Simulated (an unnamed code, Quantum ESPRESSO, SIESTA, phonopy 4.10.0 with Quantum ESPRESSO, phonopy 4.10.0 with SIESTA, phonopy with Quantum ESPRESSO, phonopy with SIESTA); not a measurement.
## SnTe (Fm-3m): what a setting does to phonons from forces

Aim: how the phonons of SnTe (Fm-3m) from displaced cells move with one setting.

Method: DFT PBEsol, plane waves, GBRV ultrasoft pseudopotentials (first level), in Quantum ESPRESSO 7.5.

The database entry behind the starting cell differs from later determinations by our own check (about 0.3 % short), so it need not match the best structure at ambient conditions.

## 1. Starting point

The structure is cubic, space group Fm-3m (No. 225). The conventional cell has a = 6.302 Å, b = 6.302 Å, c = 6.302 Å, α = 90.00°, β = 90.00°, γ = 90.00°. Nearest to Sn lie 6 Te at 3.15 Å. Nearest to Te lie 6 Sn at 3.15 Å. Farther neighbours and most contacts between anions are not listed.

Coordinates:

```cif
data_structure
_symmetry_space_group_name_H-M 'P 1'
_symmetry_Int_Tables_number 1
_cell_length_a 4.4560
_cell_length_b 4.4560
_cell_length_c 4.4560
_cell_angle_alpha 60.000
_cell_angle_beta 60.000
_cell_angle_gamma 60.000
_cell_volume 62.56
loop_
_atom_site_label
_atom_site_type_symbol
_atom_site_fract_x
_atom_site_fract_y
_atom_site_fract_z
_atom_site_occupancy
Sn1 Sn 0.00000 0.00000 0.00000 1
Te2 Te 0.50000 0.50000 0.50000 1
```

## 2. A probe with smearing

A cheap run with smearing and empty bands tells whether the crystal has a gap, which sets the smearing width and the k meshes later on.

This step: DFT PBEsol, scalar-relativistic, plane waves, PAW; PAW set soft_1 (unnamed code).

input.yaml

```yaml
crystal:
  lattice:
    - [-3.15085, 0.0, 3.15085]
    - [0.0, 3.15085, 3.15085]
    - [-3.15085, 3.15085, 0.0]
  atoms:
    - { symbol: Sn, position: [0.0, 0.0, 0.0] }
    - { symbol: Te, position: [0.5, 0.5, 0.5] }
kpoints:
  mp_grid: { grid: [6, 6, 6] }
hamiltonian:
  xc: pbesol
  pseudopotentials: { kind: paw, paw: { folder: soft_1 }, xc_functional: pbe }
scf:
  occupations: { method: gaussian, width: 0.1 }
output:
  forces: true
  stress: true
  eigenvalues: true
```

Run with:

```
$ dft run input.yaml --threads 4 --pin off --max-ram 9216MiB --backend cpu --events-out ev --progress --plain --runs-dir out
```

Numbers of over 12 decimals in the logs are rounded to 6 here.

The program printed:

```text
Engine: dft, aarch64-unknown-linux-gnu
Pseudopotentials: kind: paw
Pseudopotential: Sn, paw, valence charge 14, recommended cutoff 420 eV (normal), soft_1/Sn.paw
Pseudopotential: Te, paw, valence charge 16, recommended cutoff 420 eV (normal), soft_1/Te.paw
Functional definition: PBEsol
  exchange = pbesol_x
  correlation = pbesol_c
Crystal: 2 atoms, lattice volume = 62.562 Å³
Basis set: ecut = 420 eV, 1243 PW (Γ), exchange–correlation on 60×60×60 points (8 copies of the dense FFT grid, shifted against one another)
Bands: 19, of which v1, the nominal top of the filled ones, is band 15 counted from 1 (14 counted from 0)
Symmetry: 48 space group operations
Space group: Fm-3m (ITA 225), of the structure as read, at distance tolerance 4.0e-5 Å
k-points: 16 of 216
Non-local potential: Sn, projectors of the file, l = 0: 2, l = 1: 2, l = 2: 2, l = 3: 1
[...]
E_ewald      = -2925.490525
  E_core_change = 0.659651  (= ΣΔE_core)
  E_smearing   = -0.001266  (= −TS)
  E_closure    = 0.000000  (closes the sum)
  Σ components = -12852.009535   (vs F -12852.009535, Δ=0.00e0)
--- Forces (eV/Å), atoms counted from 1 ---
  atom   1  Sn     0.00000000     0.00000000     0.00000000
  atom   2  Te    -0.00000000    -0.00000000     0.00000000
  max |Σ_I F_I| component: 1.87e-29 eV/Å
--- Stress (GPa, compression-positive) ---
       -0.325851       0.000000       0.000000
        0.000000      -0.325851      -0.000000
        0.000000      -0.000000      -0.325851
  P = ⅓ Tr σ = -0.3259 GPa (-3.259 kbar)
--- Band table (eV; the first three rows and the last of 16) ---
  k-point 0: bands = [... 11 lower, 4.8229, 7.4144, 7.4144, 7.4144, 12.8785, 12.8785, 12.8785, 14.2859]
  k-point 1: bands = [... 11 lower, 3.7157, 7.4566, 7.4566, 8.1437, 11.8340, 11.8340, 11.8608, 14.2440]
  k-point 2: bands = [... 11 lower, 2.0437, 7.6112, 7.6112, 8.9173, 10.4848, 10.4848, 10.5145, 15.3470]
  k-point 15: bands = [... 11 lower, 2.3330, 4.3007, 5.1854, 7.6548, 11.6445, 12.9383, 14.9242, 15.1132]
[key lines of the parts left out:]
SCF converged after 6 iterations
Free energy (F): -12852.009535 eV
Fermi energy:    9.564921 eV
```

Wall time 0.59 s (4 threads of Arm Neoverse V1, shared host); peak memory 0.32 GiB; 1.7 s of CPU time.

Worked out from the results:

| Property | Result |
| --- | --- |
| pressure | -0.3259 GPa |
| volume per atom | 31.28 Å³ |
| gap on the k-mesh | 0.1415 eV |

A gap of 0.14 eV on this mesh is too small to trust, so smearing is kept; the start stands at -0.33 GPa.

## 3. The level's own cell, Quantum ESPRESSO PBEsol

A level has its own equilibrium cell, which is sought here; levels that aren't relaxed below take the first one's cell. Plane waves with GBRV ultrasoft potentials: the basis doesn't move with the atoms and converges with the cutoff.

This step: DFT PBEsol, plane waves, GBRV ultrasoft pseudopotentials (Quantum ESPRESSO 7.5).

relax.py

```python
import os
import numpy as np
from ase.io import read, write
from ase.calculators.espresso import Espresso, EspressoProfile
from ase.constraints import FixSymmetry
from ase.optimize import BFGS
from ase.filters import FrechetCellFilter

def calculator(label):
    return Espresso(profile=EspressoProfile(command='mpirun -n 4 pw.x -nk 4', pseudo_dir=os.path.abspath('pseudo')), directory=label,
                    pseudopotentials={'Sn': 'Sn.upf', 'Te': 'Te.upf'}, kpts=(8, 8, 8),
                    input_data=dict(ecutwfc=54.0, ecutrho=324.0, occupations='smearing', smearing='fd', degauss=0.00735, conv_thr=1e-10,
                                    mixing_beta=0.7, electron_maxstep=200, tprnfor=True, tstress=True))

atoms = read('POSCAR')
atoms.set_constraint(FixSymmetry(atoms, symprec=1e-3))
atoms.calc = calculator('relax')
opt = BFGS(FrechetCellFilter(atoms), trajectory='relax.traj')
if not opt.run(fmax=0.002, steps=80):
    raise RuntimeError('relaxation not converged')
print('cell', atoms.cell.cellpar().round(4), 'volume per atom', round(atoms.get_volume() / len(atoms), 4))
```

POSCAR

```
Sn Te
 1.0000000000000000
    -3.1508500000000002    0.0000000000000000    3.1508500000000002
     0.0000000000000000    3.1508500000000002    3.1508500000000002
    -3.1508500000000002    3.1508500000000002    0.0000000000000000
 Sn  Te 
   1   1
Direct
 -0.0000000000000000  0.0000000000000000 -0.0000000000000000
  0.5000000000000000  0.5000000000000000  0.5000000000000000
```

Run with:

```
$ python relax.py
```

The program printed:

```text
[clock times left out]
Step          Energy          fmax
BFGS:    0    -2522.427753        0.208486
BFGS:    1    -2522.428332        0.168585
BFGS:    2    -2522.426703        0.005920
BFGS:    3    -2522.426880        0.000618
cell [ 4.4224  4.4224  4.4224 60.     60.     60.    ] volume per atom 30.579
```

The steps of the relaxation:

```
step  energy less that of the first step (eV)  volume (Å³)
   1                                   0.0000        62.56
   2                                  -0.0006        62.28
   3                                   0.0010        61.12
   4                                   0.0009        61.16
```

```
conventional cell, symmetrised  before  after  change
                         a (Å)   6.302  6.254  -0.8 %
                         b (Å)   6.302  6.254  -0.8 %
                         c (Å)   6.302  6.254  -0.8 %
              volume (Å³/atom)   31.28  30.58  -2.2 %
```

The relaxed structure:

```cif
data_structure
_symmetry_space_group_name_H-M 'P 1'
_symmetry_Int_Tables_number 1
_cell_length_a 4.4224
_cell_length_b 4.4224
_cell_length_c 4.4224
_cell_angle_alpha 60.000
_cell_angle_beta 60.000
_cell_angle_gamma 60.000
_cell_volume 61.16
loop_
_atom_site_label
_atom_site_type_symbol
_atom_site_fract_x
_atom_site_fract_y
_atom_site_fract_z
_atom_site_occupancy
Sn1 Sn 0.00000 0.00000 0.00000 1
Te2 Te 0.50000 0.50000 0.50000 1
```

Worked out from the results:

```
volume per atom : 30.58 Å³
```

The cutoff is raised for this step, since the stress converges more slowly than the forces and a low one would shrink the cell.

## 4. Forces on displaced atoms, Quantum ESPRESSO PBEsol (own cell)

At the zone centre all cells move alike, so single atoms of the unit cell are moved, by 0.02 Å along the few directions that symmetry leaves unlike. A plane-wave run of another program serves as the yardstick of the series.

forces.py

```python
import os
import numpy as np
from ase.io import read, write
from ase.calculators.espresso import Espresso, EspressoProfile
from glob import glob

def calculator(label):
    return Espresso(profile=EspressoProfile(command='mpirun -n 4 pw.x -nk 4', pseudo_dir=os.path.abspath('pseudo')), directory=label,
                    pseudopotentials={'Sn': 'Sn.upf', 'Te': 'Te.upf'}, kpts=(8, 8, 8),
                    input_data=dict(ecutwfc=40.0, ecutrho=240.0, occupations='smearing', smearing='fd', degauss=0.00735, conv_thr=1e-10,
                                    mixing_beta=0.7, electron_maxstep=200, tprnfor=True, tstress=False))

forces = []
for name in sorted(glob('POSCAR-*')):
    atoms = read(name, format='vasp')
    atoms.calc = calculator(name.replace('POSCAR', 'disp'))
    forces.append(atoms.get_forces())
    print(name, 'energy', round(atoms.get_potential_energy(), 6), 'eV  largest force', round(float(abs(forces[-1]).max()), 5), 'eV/A', flush=True)
np.save('forces.npy', np.array(forces))
```

POSCAR

```
Sn Te
 1.0000000000000000
    -3.1270958000000002    0.0000000000000000    3.1270958000000011
     0.0000000000000000    3.1270958000000002    3.1270958000000011
    -3.1270958000000002    3.1270958000000002    0.0000000000000000
 Sn  Te 
   1   1
Direct
  0.0000000000000000  0.0000000000000000 -0.0000000000000000
  0.4999999999999999  0.5000000000000000  0.5000000000000000
```

displace.py

```python
import phonopy
from phonopy.interface.calculator import read_crystal_structure, write_supercells_with_displacements

cell, info = read_crystal_structure('POSCAR', interface_mode='vasp')
ph = phonopy.Phonopy(cell, supercell_matrix=[1, 1, 1], primitive_matrix='P')
ph.generate_displacements(distance=0.02)
write_supercells_with_displacements('vasp', ph.supercell, ph.supercells_with_displacements)
ph.save('phonopy_disp.yaml')
print(len(ph.supercells_with_displacements), 'displaced supercells of', len(ph.supercell), 'atoms')
```

Run with:

```
$ python displace.py
$ python forces.py
```

The program printed:

```text
POSCAR-001 energy -2522.302796 eV  largest force 0.00366 eV/A
POSCAR-002 energy -2522.302796 eV  largest force 0.0037 eV/A
```

The largest force component is 0.0037 eV/Å; forces this small want a tight SCF. The forces are taken at 40 Ry, well under the cutoff of the relaxation, so they carry a larger basis error.

## 5. From forces to phonons, Quantum ESPRESSO PBEsol (own cell)

Forces over shifts give the constants, symmetry fills in the rest, and the drift of the forces is removed so that the acoustic modes vanish at Γ.

phonons.py

```python
import numpy as np
import phonopy

ph = phonopy.load('phonopy_disp.yaml', produce_fc=False, is_nac=False)
f = np.load('forces.npy')
ph.forces = f - f.mean(axis=1, keepdims=True)
ph.produce_force_constants()
ph.symmetrize_force_constants()
ph.run_qpoints([[0, 0, 0]])
print('THz', np.round(ph.qpoints.frequencies[0], 3))
ph.set_irreps([0, 0, 0], degeneracy_tolerance=0.05)
ph.show_irreps()
```

Run with:

```
$ python phonons.py
```

The program printed:

```text
THz [0.    0.    0.    1.017 1.017 1.017]

-------------------------------
  Irreducible representations
-------------------------------
q-point: [0. 0. 0.]
Point group: m-3m
Point group at q-point: m-3m

Original rotation matrices:

     1         2         3         4         5         6
 --------  --------  --------  --------  --------  --------
  1  0  0  -1  0  0   1  1  1  -1 -1 -1   0  1  0   0 -1  0
  0  1  0   0 -1  0   0  0 -1   0  0  1   1  0  0  -1  0  0
  0  0  1   0  0 -1  -1  0  0   1  0  0  -1 -1 -1   1  1  1

     7         8         9        10        11        12
 --------  --------  --------  --------  --------  --------
  0  0 -1   0  0  1   0  0  1   0  0 -1  -1  0  0   1  0  0
  1  1  1  -1 -1 -1  -1 -1 -1   1  1  1   0 -1  0   0  1  0
  0 -1  0   0  1  0   1  0  0  -1  0  0   1  1  1  -1 -1 -1

    13        14        15        16        17        18
 --------  --------  --------  --------  --------  --------
 -1 -1 -1   1  1  1   0 -1  0   0  1  0   0  0  1   0  0 -1
  0  0  1   0  0 -1  -1  0  0   1  0  0   0  1  0   0 -1  0
  0  1  0   0 -1  0   0  0 -1   0  0  1  -1 -1 -1   1  1  1

    19        20        21        22        23        24
 --------  --------  --------  --------  --------  --------
 -1  0  0   1  0  0  -1 -1 -1   1  1  1   0 -1  0   0  1  0
  0  0 -1   0  0  1   1  0  0  -1  0  0   1  1  1  -1 -1 -1
  0 -1  0   0  1  0   0  0  1   0  0 -1  -1  0  0   1  0  0

    25        26        27        28        29        30
 --------  --------  --------  --------  --------  --------
  1  0  0  -1  0  0   1  1  1  -1 -1 -1   0  1  0   0 -1  0
 -1 -1 -1   1  1  1   0 -1  0   0  1  0   0  0  1   0  0 -1
  0  1  0   0 -1  0   0  0 -1   0  0  1   1  0  0  -1  0  0

    31        32        33        34        35        36
 --------  --------  --------  --------  --------  --------
  0  0 -1   0  0  1  -1 -1 -1   1  1  1   0 -1  0   0  1  0
[...]
37        38        39        40        41        42
 --------  --------  --------  --------  --------  --------
[...]
43        44        45        46        47        48
 --------  --------  --------  --------  --------  --------
[...]
Transformation matrix:

-0.500  0.000 -0.500
 0.000  0.500  0.500
 0.500  0.500  0.000

Rotation matrices after transformation matrix:

     E         i        C4        S4       C4^2       sgh
 --------  --------  --------  --------  --------  --------
[...]
C4        S4       C4^2       sgh       C2        sgd
 --------  --------  --------  --------  --------  --------
[...]
C4^2       sgh       C2        sgd       C3        S6
 --------  --------  --------  --------  --------  --------
[...]
C2        sgd       C3        S6        C4        S4
 --------  --------  --------  --------  --------  --------
[...]
C3        S6        C2        sgd       C3        S6
 --------  --------  --------  --------  --------  --------
[...]
C4        S4        C3        S6        C4        S4
 --------  --------  --------  --------  --------  --------
[...]
0  1  0   0 -1  0   0  0  1   0  0 -1   0  0  1   0  0 -1
  1  0  0  -1  0  0   1  0  0  -1  0  0   0 -1  0   0  1  0

    C3        S6        C2        sgd       C3        S6
 --------  --------  --------  --------  --------  --------
  0 -1  0   0  1  0  -1  0  0   1  0  0   0 -1  0   0  1  0
  0  0  1   0  0 -1   0  0  1   0  0 -1   0  0 -1   0  0  1
 -1  0  0   1  0  0   0  1  0   0 -1  0   1  0  0  -1  0  0

    C2        sgd       C3        S6        C4        S4
 --------  --------  --------  --------  --------  --------
 -1  0  0   1  0  0   0  1  0   0 -1  0   1  0  0  -1  0  0
  0  0 -1   0  0  1   0  0 -1   0  0  1   0  0 -1   0  0  1
  0 -1  0   0  1  0  -1  0  0   1  0  0   0  1  0   0 -1  0

Character table:

  1 (   0.000): T1u
    ( 3,   0.0) ( 3, 180.0) ( 1,   0.0) ( 1, 180.0) ( 1, 180.0) ( 1,   0.0)
    ( 1,   0.0) ( 1, 180.0) ( 1, 180.0) ( 1,   0.0) ( 1, 180.0) ( 1,   0.0)
    ( 1, 180.0) ( 1,   0.0) ( 1, 180.0) ( 1,   0.0) ( 0,   0.0) ( 0,   0.0)
    ( 1, 180.0) ( 1,   0.0) ( 0,   0.0) ( 0,   0.0) ( 1,   0.0) ( 1, 180.0)
    ( 0,   0.0) ( 0,   0.0) ( 1, 180.0) ( 1,   0.0) ( 0,   0.0) ( 0,   0.0)
    ( 1,   0.0) ( 1, 180.0) ( 0,   0.0) ( 0,   0.0) ( 1,   0.0) ( 1, 180.0)
    ( 0,   0.0) ( 0,   0.0) ( 1, 180.0) ( 1,   0.0) ( 0,   0.0) ( 0,   0.0)
    ( 1, 180.0) ( 1,   0.0) ( 0,   0.0) ( 0,   0.0) ( 1,   0.0) ( 1, 180.0)

  4 (   1.017): T1u
    ( 3,   0.0) ( 3, 180.0) ( 1,   0.0) ( 1, 180.0) ( 1, 180.0) ( 1,   0.0)
    ( 1,   0.0) ( 1, 180.0) ( 1, 180.0) ( 1,   0.0) ( 1, 180.0) ( 1,   0.0)
    ( 1, 180.0) ( 1,   0.0) ( 1, 180.0) ( 1,   0.0) ( 0,   0.0) ( 0,   0.0)
    ( 1, 180.0) ( 1,   0.0) ( 0,   0.0) ( 0,   0.0) ( 1,   0.0) ( 1, 180.0)
    ( 0,   0.0) ( 0,   0.0) ( 1, 180.0) ( 1,   0.0) ( 0,   0.0) ( 0,   0.0)
    ( 1,   0.0) ( 1, 180.0) ( 0,   0.0) ( 0,   0.0) ( 1,   0.0) ( 1, 180.0)
    ( 0,   0.0) ( 0,   0.0) ( 1, 180.0) ( 1,   0.0) ( 0,   0.0) ( 0,   0.0)
    ( 1, 180.0) ( 1,   0.0) ( 0,   0.0) ( 0,   0.0) ( 1,   0.0) ( 1, 180.0)
```

Worked out from the results:

```
highest optical zone-centre mode (no LO-TO term) : 33.92 cm⁻¹
lowest optical zone-centre mode                  : 33.92 cm⁻¹
```

No LO-TO term; unit eigenvectors of the mass-weighted matrix. The modes at Γ (shares of kinetic energy by element, %):

```
mode  frequency (cm⁻¹)  symmetry  Sn %  Te %
   1               0.0       T1u    48    52
   2               0.0       T1u    48    52
   3               0.0       T1u    48    52
   4              33.9       T1u    52    48
   5              33.9       T1u    52    48
   6              33.9       T1u    52    48
```

Displacements in mode 5 (33.9 cm⁻¹), the largest set to 1:
```
Sn1  0.00  1.00  0.00
Te2  0.00 -0.93  0.00
```

The lowest optical mode at Γ lies at 34 cm⁻¹.

## 6. Displaced cells, cutoff 600 Ry

The cutoff sets the plane-wave basis or, with atomic orbitals, the real-space grid on which the energy ripples as atoms move; second derivatives magnify both errors, so it is scanned. Strictly confined atomic orbitals (DZP) keep the basis small; forces then carry an error of the basis and a ripple from the real-space grid.

This step: DFT PBEsol, numerical atomic orbitals (DZP), PseudoDojo norm-conserving pseudopotentials converted to PSML (SIESTA 5.4.2).

forces.py

```python
import os
import numpy as np
from ase.io import read, write
from ase.units import Rydberg
from ase.calculators.siesta import Siesta
from ase.calculators.siesta.parameters import Species
from glob import glob

def calculator(label):
    return Siesta(label='siesta', directory=label, command='mpirun -n 4 siesta < PREFIX.fdf > PREFIX.out', xc='PBEsol', basis_set='DZP',
                  energy_shift=0.01 * Rydberg, mesh_cutoff=600 * Rydberg, spin='non-polarized', pseudo_path=os.path.abspath('pseudo'), symlink_pseudos=True,
                  species=[Species(symbol=e, basis_set='DZP', pseudopotential=e + '.psml') for e in ['Sn', 'Te']],
                  fdf_arguments={'kgrid.MonkhorstPack': ['8 0 0 0.0', '0 8 0 0.0', '0 0 8 0.0'], 'SCF.DM.Tolerance': 1e-6, 'MaxSCFIterations': 200, 'SCF.MustConverge': True,
                                 'ElectronicTemperature': '0.1 eV', 'SCF.Mixer.Weight': 0.2, 'SCF.Mixer.History': 8, 'Diag.ParallelOverK': True})

forces = []
for name in sorted(glob('POSCAR-*')):
    atoms = read(name, format='vasp')
    atoms.calc = calculator(name.replace('POSCAR', 'disp'))
    forces.append(atoms.get_forces())
    print(name, 'energy', round(atoms.get_potential_energy(), 6), 'eV  largest force', round(float(abs(forces[-1]).max()), 5), 'eV/A', flush=True)
np.save('forces.npy', np.array(forces))
```

POSCAR is that of step 4.

displace.py is that of step 4.

Run with:

```
$ python displace.py
$ python forces.py
```

The program printed:

```text
POSCAR-001 energy -4986.753002 eV  largest force 0.01764 eV/A
POSCAR-002 energy -4986.752995 eV  largest force 0.0176 eV/A
```

The largest force component is 0.018 eV/Å.

## 7. Force constants by phonopy, cutoff 600 Ry

phonons.py is that of step 5.

Run with:

```
$ python phonons.py
```

The program printed:

```text
THz [-0.     0.     0.     2.214  2.214  2.214]

-------------------------------
  Irreducible representations
-------------------------------
q-point: [0. 0. 0.]
Point group: m-3m
Point group at q-point: m-3m

Original rotation matrices:

     1         2         3         4         5         6
 --------  --------  --------  --------  --------  --------
  1  0  0  -1  0  0   1  1  1  -1 -1 -1   0  1  0   0 -1  0
  0  1  0   0 -1  0   0  0 -1   0  0  1   1  0  0  -1  0  0
  0  0  1   0  0 -1  -1  0  0   1  0  0  -1 -1 -1   1  1  1

     7         8         9        10        11        12
 --------  --------  --------  --------  --------  --------
[...]
13        14        15        16        17        18
 --------  --------  --------  --------  --------  --------
[...]
37        38        39        40        41        42
[...]
43        44        45        46        47        48
[...]
Transformation matrix:

-0.500  0.000 -0.500
 0.000  0.500  0.500
 0.500  0.500  0.000

[...]
C4        S4       C4^2       sgh       C2        sgd
[...]
C4^2       sgh       C2        sgd       C3        S6
[...]
C2        sgd       C3        S6        C4        S4
[...]
C3        S6        C2        sgd       C3        S6
[...]
C4        S4        C3        S6        C4        S4
[...]
C3        S6        C2        sgd       C3        S6
 --------  --------  --------  --------  --------  --------
[...]
C2        sgd       C3        S6        C4        S4
 --------  --------  --------  --------  --------  --------
[...]
0  0 -1   0  0  1   0  0 -1   0  0  1   0  0 -1   0  0  1
  0 -1  0   0  1  0  -1  0  0   1  0  0   0  1  0   0 -1  0

Character table:

  1 (  -0.000): T1u
    ( 3,   0.0) ( 3, 180.0) ( 1,   0.0) ( 1, 180.0) ( 1, 180.0) ( 1,   0.0)
    ( 1,   0.0) ( 1, 180.0) ( 1, 180.0) ( 1,   0.0) ( 1, 180.0) ( 1,   0.0)
    ( 1, 180.0) ( 1,   0.0) ( 1, 180.0) ( 1,   0.0) ( 0,   0.0) ( 0,   0.0)
[...]
4 (   2.214): T1u
[...]
( 0,   0.0) ( 0,   0.0) ( 1, 180.0) ( 1,   0.0) ( 0,   0.0) ( 0,   0.0)
    ( 1, 180.0) ( 1,   0.0) ( 0,   0.0) ( 0,   0.0) ( 1,   0.0) ( 1, 180.0)
```

The highest optical mode goes from 34 cm⁻¹ in the first run to 74 cm⁻¹ in the same cell.

[end of part 1 of 3]

[Host names and launcher messages were left out of these logs when they were recorded.]

[Logs are printed without paths, hosts, clocks, repeated set-up lines and the standing remarks that a program may print on its own settings, such as how far it seeks lower states.]

[Hosts, paths, dates, database ids (printed as entryN), source tags and the programs' standing remarks are cut or masked in the printed files.]
